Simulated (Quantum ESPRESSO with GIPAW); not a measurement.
# 17O and 91Zr NMR of SrZrO3, calculated

Wanted: NMR shieldings for each site of SrZrO3.

Main program and level: Quantum ESPRESSO with GIPAW 8.0dev (patched build); DFT, PBEsol, plane-wave PAW (pslibrary 1.0.0 recipes), scalar-relativistic, GIPAW; a patched development version of the program.

## (1) Set-up

It takes space group P4/mbm (No. 127, tetragonal). Conventional cell: a = 5.783 Å, b = 5.783 Å, c = 4.185 Å, α = 90.00°, β = 90.00°, γ = 90.00°. Nearest to Zr lie 6 O at 2.09 to 2.10 Å. Sr has 12 O at 2.62 to 3.27 Å nearest. Nearest to O lie 2 Zr at 2.10 Å and 4 Sr at 2.62 to 3.27 Å. Nearest to O lie 2 Zr at 2.09 Å and 4 Sr at 2.89 Å. Farther neighbours and most contacts between anions are not listed.

The cell is a computed entry of the Materials Project; it need not be the form that is stable at ambient conditions.

This structure had its atoms relaxed beforehand (DFT, PBEsol, plane-wave PAW (pslibrary 1.0.0 recipes), Quantum ESPRESSO with GIPAW), starting from the database entry, since shieldings follow bond lengths closely.

## (2) Ground state

The shielding is a linear response of the occupied states, which this run provides. It is converged far beyond what an energy needs, since the response uses the wavefunctions themselves. No empty states are asked for: the response is solved without them. The mesh has a spacing of 0.28 Å⁻¹ at most. The PAW files were made with ld1.x from the pslibrary 1.0.0 recipes, with GIPAW reconstruction switched on.

scf.in reads:

```
&control
  calculation = 'scf'
  prefix = 'x'
  outdir = './tmp/'
  pseudo_dir = './'
/
&system
  ibrav = 0
  nat = 10
  ntyp = 3
  ecutwfc = 55
  ecutrho = 330
  nbnd = 40
/
&electrons
  conv_thr = 1.0d-10
  mixing_beta = 0.7
  electron_maxstep = 100
/
ATOMIC_SPECIES
  Zr 91.224 Zr.pbesol-spn-kjpaw_psl.1.0.0-gipaw.UPF
  Sr 87.620 Sr.pbesol-spn-kjpaw_psl.1.0.0-gipaw.UPF
  O 15.999 O.pbesol-n-kjpaw_psl.1.0.0-gipaw.UPF
CELL_PARAMETERS angstrom
  5.78296588 0.00000000 0.00000000
  0.00000000 5.78296588 0.00000000
  0.00000000 0.00000000 4.18518549
ATOMIC_POSITIONS crystal
  Zr 0.00000000 0.00000000 0.50000000
  Zr 0.50000000 0.50000000 0.50000000
  Sr 0.50000000 0.00000000 0.00000000
  Sr 0.00000000 0.50000000 0.00000000
  O 0.69353740 0.19353740 0.50000000
  O 0.30646260 0.80646260 0.50000000
  O 0.19353740 0.30646260 0.50000000
  O 0.80646260 0.69353740 0.50000000
  O 0.00000000 0.00000000 0.00000000
  O 0.50000000 0.50000000 0.00000000
K_POINTS automatic
  4 4 6 0 0 0
```

The run is started by

```bash
> mpirun -np 4 pw.x -nk 4 -in scf.in > scf.out
```

The program printed:

```text
using ibrav=0 with symmetry is DISCOURAGED, use correct ibrav instead

     bravais-lattice index     =            0
     lattice parameter (alat)  =      10.9282  a.u.
     unit-cell volume          =     944.5231 (a.u.)^3
     number of atoms/cell      =           10
     number of atomic types    =            3
     number of electrons       =        80.00
     number of Kohn-Sham states=           40
     kinetic-energy cutoff     =      55.0000  Ry
     charge density cutoff     =     330.0000  Ry
     scf convergence threshold =      1.0E-10
     mixing beta               =       0.7000
     number of iterations used =            8  plain     mixing
     Exchange-correlation= SLA-PW-PSX-PSC
                           (   1   4  10   8   0   0   0)
[...]
Zr               12.00    91.22400     Zr( 1.00)
     Sr               10.00    87.62000     Sr( 1.00)
     O                 6.00    15.99900     O ( 1.00)

     16 Sym. Ops., with inversion, found ( 8 have fractional translation)
[...]
number of k points=    24
[...]
Dense  grid:    95577 G-vectors     FFT dimensions: (  64,  64,  45)

     Smooth grid:    52057 G-vectors     FFT dimensions: (  54,  54,  40)

     Check: negative core charge=   -0.000004

     Initial potential from superposition of free atoms

     starting charge      79.9819, renormalised to      80.0000
     Starting wfcs are   66 randomized atomic wfcs

     Self-consistent Calculation

     iteration #  1     ecut=    55.00 Ry     beta= 0.70
     Davidson diagonalization with overlap
     ethr =  1.00E-02,  avg # of iterations =  1.0

     total energy              =   -1365.31943630 Ry
     estimated scf accuracy    <       3.49900655 Ry

     iteration #  2     ecut=    55.00 Ry     beta= 0.70
     Davidson diagonalization with overlap
     ethr =  4.37E-03,  avg # of iterations =  7.0

     total energy              =   -1366.71626302 Ry
     estimated scf accuracy    <       5.66524799 Ry

     iteration #  3     ecut=    55.00 Ry     beta= 0.70
     Davidson diagonalization with overlap
     ethr =  4.37E-03,  avg # of iterations =  2.1

     total energy              =   -1366.41494100 Ry
     estimated scf accuracy    <       1.20285439 Ry

[...]
total energy              =   -1367.48441186 Ry
[...]
iteration # 59     ecut=    55.00 Ry     beta= 0.70
     Davidson diagonalization with overlap
     ethr =  1.27E-13,  avg # of iterations =  2.0

     total energy              =   -1367.48441186 Ry
     estimated scf accuracy    <          1.3E-10 Ry

     iteration # 60     ecut=    55.00 Ry     beta= 0.70
     Davidson diagonalization with overlap
     ethr =  1.27E-13,  avg # of iterations =  5.8

     End of self-consistent calculation
     [one-electron energies left out]

!    total energy              =   -1367.48441186 Ry
     total all-electron energy =    -27999.378881 Ry
     estimated scf accuracy    <          8.7E-12 Ry

     The total energy is the sum of the following terms:
     one-electron contribution =    -102.85535290 Ry
     hartree contribution      =     100.75848306 Ry
     xc contribution           =    -116.87087326 Ry
     ewald contribution        =    -405.61433787 Ry
     one-center paw contrib.   =    -842.90233089 Ry

     convergence has been achieved in  60 iterations
[...]
JOB DONE.
```

Wall time 5.3 min (4 MPI ranks of Arm Neoverse V1, shared host); peak memory 0.88 GiB.

It converged in 60 cycles to an estimated accuracy of 9e-12 Ry, on 24 irreducible k-points.

## (3) Shieldings

A uniform field breaks periodicity, so gipaw.x applies it as a wave of small q and takes the limit. It solves for the first-order states, builds the induced current and gets the field at each nucleus by Biot–Savart; the PAW spheres add what the smooth waves miss near the nuclei. pawproj makes the reconstruction use the PAW data sets' own projectors.

nmr.in reads:

```
&inputgipaw
  job = 'nmr'
  prefix = 'x'
  tmp_dir = './tmp/'
  restart_mode = 'from_scratch'
  verbosity = 'low'
  q_gipaw = 0.01
  spline_ps = .true.
  conv_threshold = 1.0d-11
  use_nmr_macroscopic_shape = .false.
  pawproj(1) = .true.
  pawproj(2) = .true.
  pawproj(3) = .true.
/
```

The run is started by

```bash
> mpirun -np 4 gipaw.x -in nmr.in > nmr.out
```

The program printed:

```text
[banner, memory and clock lines left out]
[a note of our patched build left out]

     Parallelizing q-star over 1 images

     IMPORTANT: XC functional enforced from input :
     Exchange-correlation= PBESOL
                           (   1   4  10   8   0   0   0)
     Any further DFT definition will be discarded
     Please, verify this is what you really want

     Check: negative core charge=   -0.000004
[...]
projs nearly linearly dependent: l=0  n1,n2= 1, 2  s=  0.99376748
[...]
projs nearly linearly dependent: l=0  n1,n2= 1, 2  s=  0.99265140
[...]
alpha_pv=     93.6881 eV

     spline_ps is .false., expect some extrapolation errors

     q-space interpolation up to    66.00 Rydberg

     GIPAW job: nmr
     NMR macroscopic correction: no
[...]
Computing the magnetic susceptibility     isolve=0    ethr=  0.1000E-10
     Starting from scratch
     k-point #    1 of    24      pool #  1    cpu time:       1.7
[...]
End of magnetic susceptibility calculation

     f-sum rule (1st term):
           -83.7946          0.0000          0.0000
             0.0000        -83.7946          0.0000
             0.0000          0.0000        -83.8013

     f-sum rule (2nd term):
            -1.1609          0.0000          0.0000
             0.0000         -1.1609          0.0000
             0.0000          0.0000         -1.1661

     f-sum rule (should be   -84.9423):
           -84.9555          0.0000          0.0000
             0.0000        -84.9555          0.0000
             0.0000          0.0000        -84.9674

[... susceptibilities left out ...]
     Contributions to the NMR chemical shifts: -------------------------------

     Macroscopic shape contribution in ppm:                    0.00
             0.0000          0.0000          0.0000
             0.0000          0.0000          0.0000
             0.0000          0.0000          0.0000

     Core contribution in ppm:

     Atom  1  Zr  pos: (  0.000000  0.000000  0.361855)  core sigma:        3666.73
     Atom  2  Zr  pos: (  0.500000  0.500000  0.361855)  core sigma:        3666.73
     Atom  3  Sr  pos: (  0.500000  0.000000  0.000000)  core sigma:        3439.71
     Atom  4  Sr  pos: (  0.000000  0.500000  0.000000)  core sigma:        3439.71
     Atom  5  O   pos: (  0.693537  0.193537  0.361855)  core sigma:         270.50
     Atom  6  O   pos: (  0.306463  0.806463  0.361855)  core sigma:         270.50
     Atom  7  O   pos: (  0.193537  0.306463  0.361855)  core sigma:         270.50
     Atom  8  O   pos: (  0.806463  0.693537  0.361855)  core sigma:         270.50
     Atom  9  O   pos: (  0.000000  0.000000  0.000000)  core sigma:         270.50
     Atom 10  O   pos: (  0.500000  0.500000  0.000000)  core sigma:         270.50

     Bare contribution in ppm:

     Atom  1  Zr  pos: (  0.000000  0.000000  0.361855)  bare sigma:         -43.24
[...]
Atom  2  Zr  pos: (  0.500000  0.500000  0.361855)  bare sigma:         -43.24
[...]
Atom  3  Sr  pos: (  0.500000  0.000000  0.000000)  bare sigma:         104.84
[...]
Atom  4  Sr  pos: (  0.000000  0.500000  0.000000)  bare sigma:         104.84
[...]
Atom  5  O   pos: (  0.693537  0.193537  0.361855)  bare sigma:         -50.10
[...]
Atom  6  O   pos: (  0.306463  0.806463  0.361855)  bare sigma:         -50.10
[...]
Atom  7  O   pos: (  0.193537  0.306463  0.361855)  bare sigma:         -50.10
[...]
Atom  8  O   pos: (  0.806463  0.693537  0.361855)  bare sigma:         -50.10
[...]
Atom  9  O   pos: (  0.000000  0.000000  0.000000)  bare sigma:         -45.37
[...]
Atom 10  O   pos: (  0.500000  0.500000  0.000000)  bare sigma:         -45.37
[...]
Diamagnetic contribution in ppm:

     Atom  1  Zr  pos: (  0.000000  0.000000  0.361855)  dia sigma:         -27.45
[...]
Atom  2  Zr  pos: (  0.500000  0.500000  0.361855)  dia sigma:         -27.45
[...]
Atom  3  Sr  pos: (  0.500000  0.000000  0.000000)  dia sigma:         -26.16
[...]
Atom  4  Sr  pos: (  0.000000  0.500000  0.000000)  dia sigma:         -26.16
[...]
Atom  5  O   pos: (  0.693537  0.193537  0.361855)  dia sigma:          17.45
[...]
Atom  6  O   pos: (  0.306463  0.806463  0.361855)  dia sigma:          17.45
[...]
Atom  7  O   pos: (  0.193537  0.306463  0.361855)  dia sigma:          17.45
[...]
Atom  8  O   pos: (  0.806463  0.693537  0.361855)  dia sigma:          17.45
[...]
Atom  9  O   pos: (  0.000000  0.000000  0.000000)  dia sigma:          17.41
[...]
Atom 10  O   pos: (  0.500000  0.500000  0.000000)  dia sigma:          17.41
[...]
Paramagnetic contribution in ppm:

     Atom  1  Zr  pos: (  0.000000  0.000000  0.361855)  para sigma:       -3121.16
[...]
Atom  2  Zr  pos: (  0.500000  0.500000  0.361855)  para sigma:       -3121.16
[...]
Atom  3  Sr  pos: (  0.500000  0.000000  0.000000)  para sigma:       -1408.41
[...]
Atom  4  Sr  pos: (  0.000000  0.500000  0.000000)  para sigma:       -1408.41
[...]
Atom  5  O   pos: (  0.693537  0.193537  0.361855)  para sigma:        -179.87
[...]
Atom  6  O   pos: (  0.306463  0.806463  0.361855)  para sigma:        -179.87
[...]
Atom  7  O   pos: (  0.193537  0.306463  0.361855)  para sigma:        -179.87
[...]
Atom  8  O   pos: (  0.806463  0.693537  0.361855)  para sigma:        -179.87
[...]
Atom  9  O   pos: (  0.000000  0.000000  0.000000)  para sigma:        -167.83
[...]
Atom 10  O   pos: (  0.500000  0.500000  0.000000)  para sigma:        -167.83
[...]
Paramagnetic US occ-occ contribution in ppm:

     Atom  1  Zr  pos: (  0.000000  0.000000  0.361855)  para_oo sigma:         -14.00
[...]
Atom  2  Zr  pos: (  0.500000  0.500000  0.361855)  para_oo sigma:         -14.00
[...]
Atom  3  Sr  pos: (  0.500000  0.000000  0.000000)  para_oo sigma:          -2.56
[...]
Atom  4  Sr  pos: (  0.000000  0.500000  0.000000)  para_oo sigma:          -2.56
[...]
Atom  5  O   pos: (  0.693537  0.193537  0.361855)  para_oo sigma:           0.88
[...]
Atom  6  O   pos: (  0.306463  0.806463  0.361855)  para_oo sigma:           0.88
[...]
Atom  7  O   pos: (  0.193537  0.306463  0.361855)  para_oo sigma:           0.88
[...]
Atom  8  O   pos: (  0.806463  0.693537  0.361855)  para_oo sigma:           0.88
[...]
Atom  9  O   pos: (  0.000000  0.000000  0.000000)  para_oo sigma:           0.85
[...]
Atom 10  O   pos: (  0.500000  0.500000  0.000000)  para_oo sigma:           0.85
[...]
Paramagnetic US L_R Q_R contribution in ppm:

     Atom  1  Zr  pos: (  0.000000  0.000000  0.361855)  para_lq sigma:        1009.30
[...]
Atom  2  Zr  pos: (  0.500000  0.500000  0.361855)  para_lq sigma:        1009.30
[...]
Atom  3  Sr  pos: (  0.500000  0.000000  0.000000)  para_lq sigma:         803.01
[...]
Atom  4  Sr  pos: (  0.000000  0.500000  0.000000)  para_lq sigma:         803.01
[...]
Atom  5  O   pos: (  0.693537  0.193537  0.361855)  para_lq sigma:        -212.95
[...]
Atom  6  O   pos: (  0.306463  0.806463  0.361855)  para_lq sigma:        -212.95
[...]
Atom  7  O   pos: (  0.193537  0.306463  0.361855)  para_lq sigma:        -212.95
[...]
Atom  8  O   pos: (  0.806463  0.693537  0.361855)  para_lq sigma:        -212.95
[...]
Atom  9  O   pos: (  0.000000  0.000000  0.000000)  para_lq sigma:        -213.67
[...]
Atom 10  O   pos: (  0.500000  0.500000  0.000000)  para_lq sigma:        -213.67
[...]
Total NMR chemical shifts in ppm: ---------------------------------------
     (adopting the Simpson convention for anisotropy and asymmetry)-----------

     Atom  1  Zr  pos: (  0.000000  0.000000  0.361855)  Total sigma:        1470.17
          1472.9471          3.6001          0.0000
            -3.6001       1472.9471          0.0000
             0.0000          0.0000       1464.6265

     Zr      1    anisotropy:     -8.32    eta:    0.0000
[...]
Atom  2  Zr  pos: (  0.500000  0.500000  0.361855)  Total sigma:        1470.17
[... its tensor is left out ...]
     Atom  3  Sr  pos: (  0.500000  0.000000  0.000000)  Total sigma:        2910.44
          2898.7508         61.7369         -0.0000
            61.7369       2898.7508         -0.0000
             0.0000         -0.0000       2933.8108

     Sr      3    anisotropy:   -110.14    eta:    0.3633
[...]
Atom  4  Sr  pos: (  0.000000  0.500000  0.000000)  Total sigma:        2910.44
[... its tensor is left out ...]
     Atom  5  O   pos: (  0.693537  0.193537  0.361855)  Total sigma:        -154.09
          -111.8492       -157.3196          0.0000
          -157.3196       -111.8492         -0.0000
             0.0000         -0.0000       -238.5591

     O       5    anisotropy:    299.33    eta:    0.1534
[...]
Atom  6  O   pos: (  0.306463  0.806463  0.361855)  Total sigma:        -154.09
[... its tensor is left out ...]
     Atom  7  O   pos: (  0.193537  0.306463  0.361855)  Total sigma:        -154.09
[... its tensor is left out ...]
     Atom  8  O   pos: (  0.806463  0.693537  0.361855)  Total sigma:        -154.09
[... its tensor is left out ...]
     Atom  9  O   pos: (  0.000000  0.000000  0.000000)  Total sigma:        -138.12
          -237.5072        -16.7363          0.0000
            16.7363       -237.5072          0.0000
             0.0000          0.0000         60.6654

     O       9    anisotropy:    298.17    eta:    0.0000
[...]
Atom 10  O   pos: (  0.500000  0.500000  0.000000)  Total sigma:        -138.12
[... its tensor is left out ...]
```

The job ended after 27 min (4 MPI ranks; peak memory 0.49 GiB; 1.8 h of CPU time).

The f-sum rule is met to 0.025 of 84.9 (0.03 %). Converged shieldings require that this miss be small, but a small miss does not prove them.

From the symmetric part of each tensor, with principal values σ11 ≤ σ22 ≤ σ33: σ_iso is their mean, the span is σ33 − σ11 and the skew 3(σ_iso − σ22)/span. (gipaw.x prints an anisotropy in another convention.)

| site | atom no. | atoms in cell | σ_iso (ppm) | span (ppm) | skew |
| --- | --- | --- | --- | --- | --- |
| Zr | 1 | 2 | 1470 | 8 | -1.00 |
| Sr | 3 | 2 | 2910 | 123 | -0.57 |
| O(1) | 5 | 4 | -154.1 | 314.6 | 0.81 |
| O(2) | 9 | 2 | -138.1 | 298.2 | 1.00 |

The macroscopic shape term is switched off. For a spherical sample the valence susceptibility of this run would add about 6 ppm to every site, a rough estimate, since the susceptibility converges slowly and lacks part of the PAW terms. Differences within the crystal don't depend on it, but shieldings of different compounds can't be compared to better than a few ppm without it.

An axis of order three or more runs through Zr and O(2), so two principal values coincide and the skew is ±1. In this run the largest span is that of O(1) (site symmetry m2m), with principal values -269.2, -238.6 and 45.5 ppm.

17O, 91Zr and 87Sr also have a quadrupolar coupling here. It is not given: on PAW files the efg job of this gipaw.x leaves out the augmentation charge of neighbouring atoms and can miss by tens of per cent.

## (4) Sites, surroundings and shifts

Covalently bonded atoms count as neighbours within 1.18 times the sum of their radii. Otherwise a cation's neighbours lie within 1.2 times its shortest bond (1.3 for large cations, each anion's radius taken off where they differ), and an anion's are the cations that count it.

| site | atom no. | atoms in cell | surroundings | bonds (Å) | σ_iso (ppm) |
| --- | --- | --- | --- | --- | --- |
| Zr | 1 | 2 | ZrO6 | 2.095 | 1470 |
| Sr | 3 | 2 | SrO12 | 2.62 to 3.27 | 2910 |
| O(1) | 5 | 4 | bound to Zr2Sr4 | 2.10 to 3.27 | -154.1 |
| O(2) | 9 | 2 | bound to Zr2Sr4 | 2.09 to 2.89 | -138.1 |

The 2 O sites spread over 16.0 ppm in shielding, from O(1) (least shielded) to O(2).

## (5) Summary of results

```json
{
 "17O shielding without shape term": "-154.1, -138.1 ppm",
 "91Zr shielding without shape term": "1470 ppm",
 "87Sr shielding without shape term": "2910 ppm"
}
```

**Reading.** 17O has 2 sites, in the ratio 2:1: O(1) (bound to Zr2Sr4) at a shielding of -154.1 and O(2) (bound to Zr2Sr4) at a shielding of -138.1 ppm, shape term left out. A shift needs a reference, δ = σ_ref − σ, fixed on measured compounds; for 17O of this kind at this level too few were at hand, or they scattered too widely about a line, so none is given. No sound run at another cutoff or mesh is at hand, so convergence rests on the f-sum rule and on experience with these files. The scalar-relativistic files are used with non-relativistic response operators, which weighs most on the heavy atoms' own shieldings. This build of gipaw.x prints that it is not audited and that its numbers are no references by themselves. It also reports spline_ps as false although the input sets it; why was not traced.

[Banner, clock, file and message-heading lines were taken out of the pw.x and gipaw.x logs.]

[Logs are printed without paths, hosts, clocks, repeated set-up lines and the standing remarks that a program may print on its own settings, such as how far it seeks lower states.]

[Hosts, paths, dates, database ids (printed as entryN), source tags and the programs' standing remarks are cut or masked in the printed files.]

[Where no reference line passes its bar on scatter, no shift is given, so a measured shift of this compound may stand uncompared.]
